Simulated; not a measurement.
Computed results, one entry a study.

```cif
data_srwo4
_symmetry_space_group_name_H-M 'I4_1/a:1'
_symmetry_Int_Tables_number 88
_cell_length_a 5.4402
_cell_length_b 5.4402
_cell_length_c 11.9399
_cell_angle_alpha 90.000
_cell_angle_beta 90.000
_cell_angle_gamma 90.000
_cell_volume 353.37
loop_
_atom_site_label
_atom_site_type_symbol
_atom_site_symmetry_multiplicity
_atom_site_Wyckoff_symbol
_atom_site_fract_x
_atom_site_fract_y
_atom_site_fract_z
_atom_site_occupancy
Sr1 Sr 4 a 0.00000 0.50000 0.25000 1
W1 W 4 b 0.50000 0.00000 0.25000 1
O1 O 16 f 0.73556 0.35783 0.08301 1
_calc_subject 'SrWO4 (I4_1/a): spin-orbit coupling beyond the local functionals'
_calc_method 'DFT, HSE06 with spin-orbit coupling, plane waves, PAW (and 1 further level or step)'
_calc_program 'unnamed code'
_calc_settings_of_one_run 'cutoff 420 eV, 4×4×4 k-mesh, default PAW, PAW set soft 2'
_calc_cost '2 runs, 3.7 min in all on 1 × NVIDIA H100 80GB HBM3 (shared by 6 runs) with 3 threads of AMD EPYC 7R13 (Zen 3), shared host (the runs of this entry)'
_calc_notes 'The program’s warnings: device shed. The cell and positions are those that the Materials Project relaxed with its own functionals (PBE, PBE+U or r2SCAN), kept fixed. The lattice is static and excitons are left out.'
_calc_hse06 '5.96 eV'
_calc_hse06_soc '5.92 eV'
```

[Paths, hosts, dates, memory and timing lines, banners, echoed tables and standing remarks are left out of the program output.]

[Logs are printed without paths, hosts, clocks, repeated set-up lines and the standing remarks that a program may print on its own settings, such as how far it seeks lower states.]

[Runs of the session that timed out or met a known fault of the program may be left out.]

[Cells called generated may have been cut or substituted from an entry of the Crystallography Open Database or the Materials Project.]

[Hosts, paths, dates, database ids (printed as entryN), source tags and the programs' standing remarks are cut or masked in the printed files.]
